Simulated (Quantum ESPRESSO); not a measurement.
# Monolayer SrPb2N2: surface electronic structure, part 10 of 10

How far below the vacuum do the levels of monolayer SrPb2N2 lie, and where along the normal do they sit?

Quantum ESPRESSO 7.5; DFT, PBEsol, plane waves, ultrasoft GBRV pseudopotentials, scalar-relativistic (the session's first sound run).

So far. Step 10 (With spin–orbit coupling): On this path the gap is indirect, 1.55 eV, with the valence top between K and Γ and the conduction bottom at Γ. The least direct gap is 1.58 eV. Step 12 (Constant-energy maps): In the map at -0.30 eV the intensity peaks 0.00 Å⁻¹ from the map's centre (the map runs past the first zone), and 54 % of the points pass 30 % of that peak; the grid step of 0.13 Å⁻¹ is coarse against sharp contours.

**13. Another try: self-consistent run**

In this try the input is made faulty on purpose, to show what that does.

This step: DFT, PBEsol, plane waves, ultrasoft GBRV pseudopotentials, scalar-relativistic; changed: mixing_beta = 1.5 (Quantum ESPRESSO 7.5).

The input, scf.in:

```
&control
  calculation = 'scf'
  prefix = 'pes'
  outdir = './tmp'
  pseudo_dir = './pp'
  tprnfor = .true.
/
&system
  ibrav = 0
  nat = 5
  ntyp = 3
  ecutwfc = 40.0
  ecutrho = 200.0
  occupations = 'smearing'
  nbnd = 32
  smearing = 'fd'
  degauss = 0.00147
/
&electrons
  conv_thr = 3e-08
  mixing_beta = 1.5
  electron_maxstep = 100
  mixing_mode = 'plain'
  mixing_ndim = 1
/
ATOMIC_SPECIES
Pb 207.2000 pb_pbesol_v1.uspp.F.UPF
N 14.0070 n_pbesol_v1.2.uspp.F.UPF
Sr 87.6200 sr_pbesol_v1.uspp.F.UPF
CELL_PARAMETERS angstrom
 3.504228780 0.000000000 0.000000000
 -1.752114390 3.034751150 0.000000000
 0.000000000 0.000000000 20.807360460
ATOMIC_POSITIONS crystal
Pb 0.333333330 0.666666670 0.638475230
N 0.666666670 0.333333330 0.577171420
Sr 0.000000000 0.000000000 0.500000000
N 0.333333330 0.666666670 0.422828580
Pb 0.666666670 0.333333330 0.361524770
K_POINTS automatic
12 12 1 0 0 0
```

The run is started by

```
$ OMP_NUM_THREADS=1 mpirun -n 4 pw.x -nk 4 -in scf.in > scf.out
```

Log:

```text
[banner, memory and clock lines left out]
Program PWSCF v.7.5 starts

          URL

     Message from routine setup:
     using ibrav=0 with symmetry is DISCOURAGED, use correct ibrav instead

     G-vector sticks info

     bravais-lattice index     =            0
     lattice parameter (alat)  =       6.6220  a.u.
     unit-cell volume          =    1493.2383 (a.u.)^3
     number of atoms/cell      =            5
     number of atomic types    =            3
     number of electrons       =        48.00
     number of Kohn-Sham states=           32
     kinetic-energy cutoff     =      40.0000  Ry
     charge density cutoff     =     200.0000  Ry
     scf convergence threshold =      3.0E-08
     mixing beta               =       1.5000
     number of iterations used =            1  plain     mixing
     Exchange-correlation= SLA  PW   PSX  PSC
                           (   1   4  10   8   0   0   0)

     celldm(1)=   6.622033  celldm(2)=   0.000000  celldm(3)=   0.000000
     celldm(4)=   0.000000  celldm(5)=   0.000000  celldm(6)=   0.000000

     crystal axes: (cart. coord. in units of alat)
               a(1) = (   1.000000   0.000000   0.000000 )
               a(2) = (  -0.500000   0.866025   0.000000 )
               a(3) = (   0.000000   0.000000   5.937786 )

     reciprocal axes: (cart. coord. in units 2 pi/alat)
               b(1) = (  1.000000  0.577350 -0.000000 )
               b(2) = (  0.000000  1.154701  0.000000 )
               b(3) = (  0.000000 -0.000000  0.168413 )

     PseudoPot. # 1 for Pb read from file:
     ./pp/pb_pbesol_v1.uspp.F.UPF
     Pseudo is Ultrasoft + core correction, Zval = 14.0
     Generated by new atomic code, or converted to UPF format
     Using radial grid of  899 points,  6 beta functions with:
                l(1) =   0
                l(2) =   0
                l(3) =   1
[...]
Q(r) pseudized with  6 coefficients,  rinner =    1.000   1.000   1.000
                                                       1.000   1.000

     PseudoPot. # 2 for N  read from file:
     ./pp/n_pbesol_v1.2.uspp.F.UPF
     Pseudo is Ultrasoft + core correction, Zval =  5.0
     Generated by new atomic code, or converted to UPF format
     Using radial grid of  729 points,  4 beta functions with:
[...]
Q(r) pseudized with  8 coefficients,  rinner =    0.900   0.900   0.900

     PseudoPot. # 3 for Sr read from file:
     ./pp/sr_pbesol_v1.uspp.F.UPF
     Pseudo is Ultrasoft + core correction, Zval = 10.0
     Generated by new atomic code, or converted to UPF format
     Using radial grid of  883 points,  6 beta functions with:
[...]
l(5) =   2
                l(6) =   2
     Q(r) pseudized with  6 coefficients,  rinner =    1.400   1.400   1.400
                                                       1.400   1.400

     atomic species   valence    mass     pseudopotential
     Pb               14.00   207.20000     Pb( 1.00)
     N                 5.00    14.00700     N ( 1.00)
     Sr               10.00    87.62000     Sr( 1.00)

     12 Sym. Ops., with inversion, found

   Cartesian axes

     site n.     atom                  positions (alat units)
         1        Pb     tau(   1) = (  -0.0000000   0.5773503   3.7911293  )
         2        N      tau(   2) = (   0.5000000   0.2886751   3.4271204  )
         3        Sr     tau(   3) = (   0.0000000   0.0000000   2.9688930  )
         4        N      tau(   4) = (  -0.0000000   0.5773503   2.5106656  )
         5        Pb     tau(   5) = (   0.5000000   0.2886751   2.1466567  )

     number of k points=    19  Fermi-Dirac smearing, width (Ry)=  0.0015
                       cart. coord. in units 2pi/alat
        k(    1) = (   0.0000000   0.0000000   0.0000000), wk =   0.0138889
        k(    2) = (   0.0000000   0.0962250   0.0000000), wk =   0.0833333
        k(    3) = (   0.0000000   0.1924501   0.0000000), wk =   0.0833333
[...]
k(   18) = (   0.2500000   0.5292377   0.0000000), wk =   0.1666667
        k(   19) = (   0.3333333   0.5773503   0.0000000), wk =   0.0277778

     Dense  grid:    71295 G-vectors     FFT dimensions: (  30,  30, 180)

     Smooth grid:    51057 G-vectors     FFT dimensions: (  27,  27, 160)

     Check: negative core charge=   -0.000006

     Initial potential from superposition of free atoms

     starting charge      47.9650, renormalised to      48.0000

     negative rho (up, down):  9.423E-02 0.000E+00
     Starting wfcs are   39 randomized atomic wfcs

     per-process dynamical memory:    70.7 Mb

     Self-consistent Calculation

     iteration #  1     ecut=    40.00 Ry     beta= 1.50
     Davidson diagonalization with overlap
     ethr =  1.00E-02,  avg # of iterations =  2.2

     negative rho (up, down):  1.209E-01 0.000E+00

     total energy              =    -436.55720450 Ry
     estimated scf accuracy    <       3.05526464 Ry

     iteration #  2     ecut=    40.00 Ry     beta= 1.50
     Davidson diagonalization with overlap
     ethr =  6.37E-03,  avg # of iterations = 10.7

     negative rho (up, down):  8.788E-02 0.000E+00

     total energy              =    -400.22411833 Ry
     estimated scf accuracy    <     666.22466317 Ry

     iteration #  3     ecut=    40.00 Ry     beta= 1.50
     Davidson diagonalization with overlap
     ethr =  6.37E-03,  avg # of iterations =  9.4

[...]
total energy              =    -428.42848635 Ry
     estimated scf accuracy    <      28.82616934 Ry

[...]
c_bands:  5 eigenvalues not converged
     c_bands:  5 eigenvalues not converged
[...]
c_bands:  4 eigenvalues not converged
[...]
c_bands:  1 eigenvalues not converged
     c_bands:  1 eigenvalues not converged
     ethr =  6.37E-03,  avg # of iterations = 59.7

     negative rho (up, down):  1.381E+01 0.000E+00

     total energy              =    -691.81899434 Ry
     estimated scf accuracy    <    4039.74219990 Ry

     iteration # 14     ecut=    40.00 Ry     beta= 1.50
     Davidson diagonalization with overlap
     ethr =  6.37E-03,  avg # of iterations = 36.4

     negative rho (up, down):  1.864E+01 0.000E+00

     total energy              =    2446.15613755 Ry
     estimated scf accuracy    <    8652.92011922 Ry

     iteration # 15     ecut=    40.00 Ry     beta= 1.50
     Davidson diagonalization with overlap
```

It took 3.3 min on 4 MPI ranks of Arm Neoverse V1, shared host.

Residual by cycle:

cycle, log10 residual and a bar from the least value:
```
        1        1.6 
        2        4.0 ####################
        3        2.6 ########
        5        3.2 ##############
        6        4.1 ######################
        7        2.8 ##########
        8        4.5 #########################
        9        4.0 #####################
       10        4.5 #########################
       12        4.8 ############################
       13        4.7 ###########################
       14        5.1 ##############################
```

The run was cut off at its time limit.

After 14 cycles the residual stands at 1.2e5.

The fault put into the input: mixing far too strong (mixing_beta = 1.5).

**14. Summary of results**

```yaml
ionisation_potential: 4.77 eV
electron_affinity_kohn_sham: 3.15 eV
```

What this shows: The valence top of monolayer SrPb2N2 lies 4.77 eV below the vacuum and the lowest empty level 3.15 eV without spin–orbit coupling (4.88 and 3.33 eV with it). The gap on the path is indirect, from a point between K and Γ to Γ; with spin–orbit coupling it is nearly direct (the least direct gap, at Γ, is within 0.03 eV), 1.55 eV. The scalar-relativistic gap is 1.30 eV wider than in the crystal as given, the usual direction, since the bands that disperse along the stacking narrow in few sheets; relaxation of the sheet may add to it. At 21.2 eV the valence spectrum has its highest listed peaks within 10.1 eV at 0.7 eV (N 2p), 1.6 eV (N 2p), 2.7 eV (N 2p) and 6.9 eV (N 2p). At 1486.7 eV the valence spectrum has its highest listed peaks within 13 eV at 0.7 eV (mixed, Pb 6p leading), 1.6 eV (mixed, Pb 6p leading), 2.7 eV (Pb 6p), 6.9 eV (Pb 6s) and 12.0 eV (Pb 5d), and the deeper Pb 5d line at 15.7 eV is higher still (without the spin–orbit splitting that a measurement shows). The shell named is the one with most of the intensity, cross sections included, not always the one with most states there. The structure comes from a computed Materials Project entry, not from a measurement. Semilocal functionals put filled localised shells such as Pb 5d too near the top of the filled states. The affinity uses the Kohn–Sham gap, which is too small, so the true affinity is lower and the true ionisation potential usually higher.

[Logs are printed without paths, hosts, clocks, repeated set-up lines and the standing remarks that a program may print on its own settings, such as how far it seeks lower states.]

[Hosts, paths, dates, database ids (printed as entryN), source tags and the programs' standing remarks are cut or masked in the printed files.]

[Maps of the electrostatic potential energy from the unnamed code leave out the sawtooth potential of an applied field or a dipole correction, so their vacuum need not be flat; work functions include it.]
